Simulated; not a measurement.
Records of electronic-structure calculations. Some values are withheld and marked by numbers in brackets.

```
! title: CsCrF4: parallel and opposed starts
! method: PBEsol with U = 3.5 eV on Cr d; plane-wave spin-polarised DFT, collinear, default PAW files, self-consistent single point (and 2 further levels or steps)
! program: unnamed code
! settings of one run: cutoff 420 eV, 4×4×8 k-mesh, Fermi-Dirac occupations, smearing width 0.1 eV, start orbitals atoms, PAW set soft 2
! cost: 4 runs, 14 min in all on 16 threads of Arm Neoverse V1, shared host (the runs of this entry)
! notes: In doubt: warnings of the run leave room for a lower electronic state (in some of the runs), so energies may not be the lowest and differences between runs may mislead. The program’s warnings: symmetry narrowed by occupation matrices. Functional: PBEsol with U = 3.5 eV on Cr d. The cell is a database entry; whether it is the phase that this substance takes at low temperature was not checked, so the results belong to this structure alone
! lowest state found: ferrimagnetic (initial ferri ++−)
! largest site moment in that state: [1]
! net moment a cell in that state: 3 μB
! next state: ferromagnetic, 4.96 meV a magnetic atom higher
CELL_PARAMETERS angstrom
9.65000 0.00000 0.00000
-4.82500 8.35715 0.00000
0.00000 0.00000 3.85700
ATOMIC_POSITIONS crystal
Cs 0.57237 0.00000 0.50000
Cs 0.42763 0.42763 0.50000
Cs 0.00000 0.57237 0.50000
Cr 0.22380 0.00000 0.00000
Cr 0.77620 0.77620 0.00000
Cr 0.00000 0.22380 0.00000
F 0.83490 0.00000 0.00000
F 0.16510 0.16510 0.00000
F 0.00000 0.83490 0.00000
F 0.22010 0.00000 0.50000
F 0.77990 0.77990 0.50000
F 0.00000 0.22010 0.50000
F 0.43650 0.15970 0.00000
F 0.72320 0.56350 0.00000
F 0.84030 0.27680 0.00000
F 0.15970 0.43650 0.00000
F 0.56350 0.72320 0.00000
F 0.27680 0.84030 0.00000
```

Q: Give the missing entries.

[1] largest site moment in that state (CsCrF4): 2.33 μB. Of the runs that finished, the ferrimagnetic state from the start «ferri ++−» lies lowest, with moments up to 2.33 μB, 5.0 meV a magnetic atom below the next, a ferromagnetic state.

[Logs and program files are shortened in this print: banners, set-up blocks, solver, clock and traceback lines can be left out without a mark of their own.]

[Logs are printed without paths, hosts, clocks, repeated set-up lines and the standing remarks that a program may print on its own settings, such as how far it seeks lower states.]

[Hosts, paths, dates, database ids (printed as entryN), source tags and the programs' standing remarks are cut or masked in the printed files.]

[Where a cell is said to come from a database of computed structures, the database is the Materials Project.]
